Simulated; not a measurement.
# The vacancy V_Si in SiC (F-43m) at charge 0, part 2 of 2

How does the lattice of SiC (F-43m) respond to V_Si at charge 0, and which states lie at the filling edge? The model is a cell of 64 host atoms with 1 Si taken out.

Plane-wave PAW DFT, r2SCAN; relaxation and single points of a defect supercell.

So far: The starting structure; Relaxing the atoms, r2SCAN.

## (3) Single point

Level of this step: plane-wave PAW DFT, r2SCAN; single point of a neutral defect supercell on the structure relaxed with r2SCAN; PAW set soft_1.

Defect states can disperse in a cell of this size, so the energy is taken again at a 2×2×2 shifted mesh, on the relaxed structure. This run also reports how far each state near the gap is spread, and the spin density at the nuclei.

The sampling is now a 2×2×2 shifted mesh.

Contents of q0_M2.point/input.yaml:

```yaml
crystal:
  checkpoint: "../q0_M2.relax.run"
  host: checkpoint
basis:
  ecutwfc: 500
  xc_grid: 2
hamiltonian:
  xc: r2scan
  pseudopotentials: { kind: paw, paw: { folder: soft_1 } }
kpoints:
  mp_grid: { grid: [2, 2, 2], shift: [0.5, 0.5, 0.5] }
magnetization:
  spin_polarized: true
  initial_magnetization: 2
  spin_locking: { lock_magnetization: hard }
scf:
  occupations: { method: fermi_dirac, width: 0.01 }
  max_iter: 100
output:
  forces: true
  eigenvalues: true
  charged_corrections:
    epsilon: 7.06
    static_epsilon: 10.43
    defect_position: [0.5, 0.5, 0.5]
  eigenstates: { localisation: true }
  populations: true
  efg: {}
  band_densities: [{ bands: [v1, v1] }, { bands: [c1, c1] }]
  write_density: true
  write_potential: true
  volumetric_format: npy
checkpoint:
  read: "../q0_M2.relax.run"
  write: "../q0_M2.point.run"
  compress: false
  write_wavefunctions: false
  write_every: 100000
```

Command:

```sh
> dft run input.yaml --threads 8 --pin off --max-ram 15073MiB --backend cpu --events-out ev --progress --plain --runs-dir out
```

Numbers of over 12 decimals in the logs are rounded to 6 here.

Log:

```text
[...]
Warning: the atoms were moved onto the symmetric positions of the space group found under crystal.symmetry.tolerance 1.0e-5 (fractional; [...]
[...]
Warning: checkpoint.read: the run can stay near the saved state's solution: 55 site(s) moved relative to the saved geometry (max |Δs| = 9.199e-6 fractional); [...]
crystal.checkpoint: the structure is that of <dir>, a `relax` run, at its step 7: its result, under r2scan at a charge of 0 e; 63 atoms read, 0 with a starting moment; crystal.structure_sha256 for this input is
[...]
Crystal: 63 atoms, lattice volume = 661.501 Å³
Basis set: ecut = 500 eV, 16831 PW (Γ), exchange–correlation on 128×128×128 points (8 copies of the dense FFT grid, shifted against one another)
Bands: 190, of which v1, the nominal top of the filled ones, is band 126 counted from 1 (125 counted from 0)
Symmetry: 2 space group operations
[...]
k-points: 3 of 8 (time reversal used)
[...]
Starting moments: Σ|m| = 2 μB on 63 of 63 sites; this step starts from the density that it was given
[...]
SCF iter   9: F=-27875.824482 eV  HF=-27875.824482 eV  |F-HF|=9.71e-9  |Δ(HF+E_count)|=   1.93e-7  Δρ=1.79e-6 (↑1.73e-6 ↓1.79e-6)  dr2=8.08e-8  dr2_τ=3.47e-10  dr2_m=1.03e-9  M=2.000 μB ∫|m|=3.891 μB  ethr=3.97e-11  ⟨swp⟩=14.8  Hψ=7976  notcnv=0
SCF 1 converged in 9 iterations: F = -27875.824482 eV  dr2 = 8.08e-8
[...]
this state was not tested for a lower state beside it, because the mixer in use, unlike msr1, does not test its closes by its own steps (another_mixer; see scf.mixing.algorithm and scf.lower_state_search)
SCF converged after 9 iterations
Magnetization: 2.0000 μB (127.0000 up, 125.0000 down)
Absolute magnetization: 3.9016 μB (∫|ρ↑−ρ↓|, with the PAW one-centre terms)
[...]
Per-site moments (μB) at R_I (Å): [(-2.7978255440939267e-5, 0.777182), (-0.000451443, 0.776179), (-0.000451443, 0.776179), [... 60 left out ...]
Free energy (F): -27875.824482 eV
[...]
Internal energy: -27875.824482 eV  (E = F + TS)
E sigma→0 (E₀):  -27875.824482 eV
Fermi energy:    9.465663 (↑ 9.737374, ↓ 9.273044) eV
[...]
--- Forces (eV/Å), atoms counted from 1 ---
  atom   1  Si    -0.03998417    -0.03834299     0.03998417
  atom   2  Si    -0.06767227    -0.05359703     0.00787799
  [... 5 atoms left out ...]
  atom   8  C      0.06409107     0.03022695    -0.06409107
  [... 3 atoms left out ...]
  atom  12  Si    -0.00538702     0.05319673     0.00538702
  [... 14 atoms left out ...]
  atom  27  Si    -0.09969291     0.04161475    -0.03211388
  [... 3 atoms left out ...]
  atom  31  C     -0.00698670     0.03630454    -0.04272717
  [... 10 atoms left out ...]
  atom  42  Si     0.03211388     0.04161475     0.09969291
  [... 1 atom left out ...]
  atom  44  Si    -0.00475513    -0.02316149     0.05397517
  [... 1 atom left out ...]
  atom  46  C      0.04272717     0.03630454     0.00698670
  [... 4 atoms left out ...]
  atom  51  Si     0.02360579    -0.10048780    -0.04975178
  [... 1 atom left out ...]
  atom  53  C      0.02426882     0.04413844    -0.02426882
  [... 4 atoms left out ...]
  atom  58  Si    -0.03591183    -0.03901233    -0.02636683
  [... 5 atoms left out ...]
  max |Σ_I F_I| component: 3.24e-3 eV/Å
--- PAW observables at the nuclei: V_zz in 10²¹ V/m², potentials from the cell's mean, atoms counted from 1 ---
  [... 14 lines on atoms farther from the defect left out ...]
  atom   8  C  V_zz =    +3.516336   η = 0.0201   by run symmetry: allowed
            electrostatic potential = -418.051837 V   contact ρ = 866.959556 e/Å³   contact ρ_s (e/Å³): all electrons +0.830486, valence +1.352262
  [... 6 lines on atoms farther from the defect left out ...]
  atom  12  Si V_zz =    -1.142271   η = 0.6945   by run symmetry: allowed
[...]
atom  27  Si V_zz =    -1.173997   η = 0.8007   by run symmetry: allowed
[...]
atom  31  C  V_zz =    +3.529735   η = 0.0249   by run symmetry: allowed
[...]
atom  42  Si V_zz =    -1.173997   η = 0.8007   by run symmetry: allowed
[...]
atom  44  Si V_zz =    -1.210231   η = 0.4282   by run symmetry: allowed
[...]
atom  46  C  V_zz =    +3.529735   η = 0.0249   by run symmetry: allowed
[...]
atom  51  Si V_zz =    +1.100491   η = 0.7997   by run symmetry: allowed
[...]
atom  53  C  V_zz =    +4.814509   η = 0.0007   by run symmetry: allowed
[...]
atom  58  Si V_zz =    -1.130557   η = 0.4744   by run symmetry: allowed
[...]
--- Band table (eV; the first three rows and the last of 6) ---
[...]
[... further k-points left out ...]
--- Löwdin populations: 63 sites ---
  site symbol       q [e]    m [muB]
     0     Si      2.9480    -0.0001
     1     Si      2.9454    -0.0023
  [... 5 atoms left out ...]
     7      C      4.7556     0.8043
  [... 3 atoms left out ...]
    11     Si      2.9435    -0.0280
  [... 14 atoms left out ...]
    26     Si      2.9470    -0.0284
  [... 3 atoms left out ...]
    30      C      4.7536     0.8029
  [... 10 atoms left out ...]
    41     Si      2.9470    -0.0284
  [... 1 atom left out ...]
    43     Si      2.9434    -0.0243
  [... 1 atom left out ...]
    45      C      4.7536     0.8029
  [... 4 atoms left out ...]
    50     Si      2.9449     0.0232
  [... 1 atom left out ...]
    52      C      4.7277    -0.6792
  [... 4 atoms left out ...]
    57     Si      2.9417    -0.0242
  [... 5 atoms left out ...]
  spilling = 0.010294 (of n_electrons = 252.000000)
--- Band densities, each state counted as filled ---
  window                                       electrons  max residual (eV)  cut levels
  bands: [v1, v1]                    1.000000 + 1.000000             4.4e-4           0
  bands: [c1, c1]                    1.000000 + 1.000000             3.4e-4           0
```

It took 88 s on 8 threads of Arm Neoverse N1, shared host; peak memory 4.5 GiB; 11 min of CPU time.

Under r2SCAN at a 2×2×2 shifted mesh the largest force component on this structure is 0.10 eV/Å, so it isn't at rest in these settings.

From eigenstates.tsv, first k-point; energies on the run's zero. The participation number counts the atoms that a state is spread over, of 63; bands count from 0.

| spin | band | energy (eV) | occupation | participation | largest share on | share |
| --- | --- | --- | --- | --- | --- | --- |
| down | 119 | 8.239 | 1.00 | 30.3 | C53 | 0.11 |
| down | 120 | 8.306 | 1.00 | 39.2 | C22 | 0.05 |
| down | 121 | 8.417 | 1.00 | 42.7 | C29 | 0.04 |
| down | 122 | 8.445 | 1.00 | 20.3 | C53 | 0.18 |
| down | 123 | 8.737 | 1.00 | 44.1 | C6 | 0.04 |
| down | 124 | 8.767 | 1.00 | 47.3 | C5 | 0.04 |
| down | 125 | 10.187 | 0.00 | 10.9 | C8 | 0.17 |
| down | 126 | 10.763 | 0.00 | 6.0 | C8 | 0.37 |
| down | 127 | 11.136 | 0.00 | 5.8 | C31 | 0.29 |
| down | 128 | 11.843 | 0.00 | 58.7 | Si4 | 0.03 |
| down | 129 | 11.861 | 0.00 | 59.1 | Si9 | 0.02 |
| up | 121 | 8.283 | 1.00 | 40.5 | C13 | 0.06 |
| up | 122 | 8.390 | 1.00 | 42.6 | C54 | 0.04 |
| up | 123 | 8.627 | 1.00 | 6.3 | C8 | 0.38 |
| up | 124 | 8.627 | 1.00 | 39.8 | C61 | 0.04 |
| up | 125 | 8.717 | 1.00 | 33.8 | C8 | 0.11 |
| up | 126 | 9.156 | 1.00 | 10.2 | C31 | 0.20 |
| up | 127 | 10.544 | 0.00 | 3.4 | C53 | 0.53 |
| up | 128 | 11.829 | 0.00 | 58.8 | Si9 | 0.02 |
| up | 129 | 11.835 | 0.00 | 59.1 | Si4 | 0.03 |
| up | 130 | 11.874 | 0.00 | 58.8 | Si1 | 0.02 |
| up | 131 | 13.201 | 0.00 | 57.1 | Si2 | 0.02 |

Under r2SCAN at the first k-point of a 2×2×2 shifted mesh, the highest filled state is spin up, spread over 10 of 63 atoms, and the lowest empty one, 1.03 eV above it, is spin down, spread over 11 of 63 atoms.

Valence electrons by atom (Löwdin), nearest atoms first, with the excess over far atoms of the same element, which can also hold differences between inequivalent host sites (the log counts sites from 0):

| atom | distance from the centre (Å) | electrons | excess |
| --- | --- | --- | --- |
| C53 | 2.07 | 4.728 | -0.238 |
| C46 | 2.08 | 4.754 | -0.212 |
| C31 | 2.08 | 4.754 | -0.212 |
| C8 | 2.10 | 4.756 | -0.210 |
| Si42 | 3.07 | 2.947 | 0.000 |
| Si27 | 3.07 | 2.947 | 0.000 |
| Si12 | 3.08 | 2.944 | -0.004 |
| Si51 | 3.09 | 2.945 | -0.002 |

The largest moments in the atoms' spheres: C8 0.41, C31 0.41, C46 0.41, C53 -0.33, C6 0.03, C7 0.03 μB.

Contact couplings A = (2/3) μ0 ge μB gN μN ρs / (2S h), for each element's most abundant magnetic isotope:

| atom | isotope | distance from the centre (Å) | contact spin density (e/Å³) | A (MHz) |
| --- | --- | --- | --- | --- |
| C31 | 13C | 2.08 | 0.866 | 72.1 |
| C46 | 13C | 2.08 | 0.866 | 72.1 |
| C8 | 13C | 2.10 | 0.830 | 69.2 |
| C53 | 13C | 2.07 | -0.587 | -48.9 |
| Si12 | 29Si | 3.08 | -0.274 | 18.1 |
| Si27 | 29Si | 3.07 | -0.273 | 18.0 |
| Si42 | 29Si | 3.07 | -0.273 | 18.0 |
| Si19 | 29Si | 3.09 | -0.245 | 16.1 |
| Si34 | 29Si | 3.09 | -0.245 | 16.1 |
| Si28 | 29Si | 3.09 | -0.241 | 15.8 |

Spin density in the ac plane at fractional y = 0.500, through the centre, with atoms of Si within 0.45 Å of it.

Ten even steps from '0' (-3.87 × 1e-2 e/Å³) to '9' (4.38 × 1e-2 e/Å³), each cell a mean:
```
444444444444444444444444
444444444444444444444444
444455444444444444455444
444555444444444444455544
444555444444444444455544
444444444444444444444444
444444444455555434444444
444444345666567653444444
444444457987679964444444
444444458987679975444444
444444457776667765444444
444444456665545554444444
444444456765432234444444
444444457886320024444444
444444458986310024444444
444444347886421135544444
444444444565433455444444
444444443444444554444444
444554444444444444444444
444555444444444444433444
444555444444444444444444
444444444444444444444444
444444444444444444444444
444444444444444444444444
```
Columns run along a (8.7 Å), rows up along c (8.7 Å). Atoms in or near the plane, at fractional coordinates: Si at (0.00, 0.00), Si at (0.25, 0.25), Si at (0.00, 0.50), Si at (0.25, 0.75), Si at (0.50, 0.00), Si at (0.75, 0.25), Si at (0.75, 0.75).

Valence density in the ac plane at fractional y = 0.500, through the centre, with atoms of Si within 0.45 Å of it. It is the smooth field of the valence electrons, not physical close to the nuclei.

Ten even steps from '_' (0.03 e/Å³) to '@' (0.43 e/Å³), each cell a mean:
```
--**%%++::..__..--##%%++--**%%++::..__..--##%%++
##@@@@**==::::--++%%@@%%##@@@@**==::::--++%%@@%%
**##%%##**++++**##%%%%##**##%%##**++++**##%%%%##
--==**%%@@%%##%%@@##++----==**%%@@%%##@@@@##++--
..::==##@@**++%%%%**--....::==##@@**++%%@@**--..
__..--**##--::++##==::____..--**##--::++##++::__
__..--**%%==--**##==::____..--**%%++--**%%++::..
::--++%%@@%%**%%##==::____..--**%%%%##@@@@**==::
++**##%%%%##****++--..____..::==******##%%##**++
##@@@@##++--------::..______..::------==**%%@@%%
++%%@@**--..........__________........::==##@@**
::++##++::____________________________..--**##--
--**%%++::..__________________________..--**%%++
##@@@@**==::..::::..________..::::::::--++%%@@%%
**##%%##**++======--..____..::========++##%%%%##
--==**%%@@%%##%%##==::____..--++%%####%%@@##++--
..::==##@@**++%%%%==::____..--**%%**++%%%%**--..
__..--**##--::++##==::____..--**##--::++##++::__
__..--##%%==--**%%++::..__..--**%%==--**%%++::..
::--++%%@@%%##@@@@**==::::--++##@@%%##@@@@**==::
++**##%%%%##**##%%##**++==++##%%%%##**##%%##**++
##@@@@##++----==**%%@@%%##%%@@##++----==**%%@@%%
++%%@@**--....::==##@@**++%%@@**--....::==##@@**
::++##++::____..--**##--::++##++::____..--**##--
```
Columns run along a (8.7 Å), rows up along c (8.7 Å). Atoms in or near the plane, at fractional coordinates: Si at (0.00, 0.00), Si at (0.25, 0.25), Si at (0.00, 0.50), Si at (0.25, 0.75), Si at (0.50, 0.00), Si at (0.75, 0.25), Si at (0.75, 0.75).

Electrostatic potential energy in the ac plane at fractional y = 0.500, through the centre, with atoms of Si within 0.45 Å of it. With pseudopotentials it is smooth inside the atoms' cores, unlike the true potential.

Ten even steps from '0' (-24 eV) to '9' (15 eV), each cell a mean:
```
304899998710304899998710
036899998851036899998851
678888888886678888888887
888874357888888874357888
998730005899999730005899
998602603899998612603799
998710304899999710204899
998851036899999851036899
888887678999999987678888
357888899999999999888874
005899999999999999998730
603899999999999999998602
304899999999999999998710
036899999999999999999851
678888889999999988888887
888874358999999874357888
998730005899999730005899
998602603899998602603899
998611304899998710204899
998851036899999851036899
888886678888888887678888
357888888874357888888874
005899998730005899998730
603899998602603899998602
```
Columns run along a (8.7 Å; values clipped at the 3rd and 97th percentile), rows up along c (8.7 Å). Atoms in or near the plane, at fractional coordinates: Si at (0.00, 0.00), Si at (0.25, 0.25), Si at (0.00, 0.50), Si at (0.25, 0.75), Si at (0.50, 0.00), Si at (0.75, 0.25), Si at (0.75, 0.75).

From the caveats of place-levels on the r2SCAN run of this state at a 2×2×2 shifted mesh, each cut to its opening words:

- charge 0 (2 μB): flagged: stability check not made

## (4) Summary of results

```json
{
 "charge": "0",
 "total moment": "2.00 μB, locked in the input",
 "energy gained in the first finished relaxation of this state as set up": "2.95 eV, from the randomly displaced start",
 "largest displacement from the ideal sites": "0.21 Å",
 "atoms nearest to the centre": "C 2.07, C 2.08, C 2.08, C 2.10, Si 3.07, Si 3.07, Si 3.08, Si 3.09, Si 3.09, Si 3.09, Si 3.09, Si 3.09, Si 3.09, Si 3.09 Å",
 "highest filled state at the first k-point": "spin up, spread over 10 of 63 atoms",
 "lowest empty state at the first k-point": "1.03 eV above it, spin down, spread over 11 of 63 atoms",
 "largest contact hyperfine coupling": "72 MHz (13C, C31)"
}
```

In words: At charge 0 the cell relaxes by 2.95 eV from its start (a figure that depends in part on that start) in its first finished relaxation; after the last one (r2SCAN) atoms stand up to 0.21 Å from the ideal sites; at the first k-point the highest filled state is spread over 10 of 63 atoms and the lowest empty one lies 1.03 eV above it. place-levels (r2SCAN) holds charge 0 at 2 μB (lowest) and 0 μB (0.74 eV over the lowest), and puts (+1/0) at -0.02 eV and (0/−1) at 0.90 eV above the valence top, with a gap of 1.69 eV. The energy fell by 2.948 eV from the randomly displaced start; against the sites as typed, C8 ends farthest off, by 0.21 Å, once the mean shift is taken out. What this leaves open: the images are only 8.7 Å apart; r2SCAN makes the gap too small and tends to spread out bound carriers; force components of up to 0.10 eV/Å remain in a run at the final settings.

[Logs are printed without paths, hosts, clocks, repeated set-up lines and the standing remarks that a program may print on its own settings, such as how far it seeks lower states.]

[Hosts, paths, dates, database ids (printed as entryN), source tags and the programs' standing remarks are cut or masked in the printed files.]

[A defect's name tells the site on which it was built; relaxed atoms can leave that site.]

[For some hosts the program warned that the k-mesh of the response run may be too coarse for force constants and the static dielectric constant; such warnings are not shown here.]
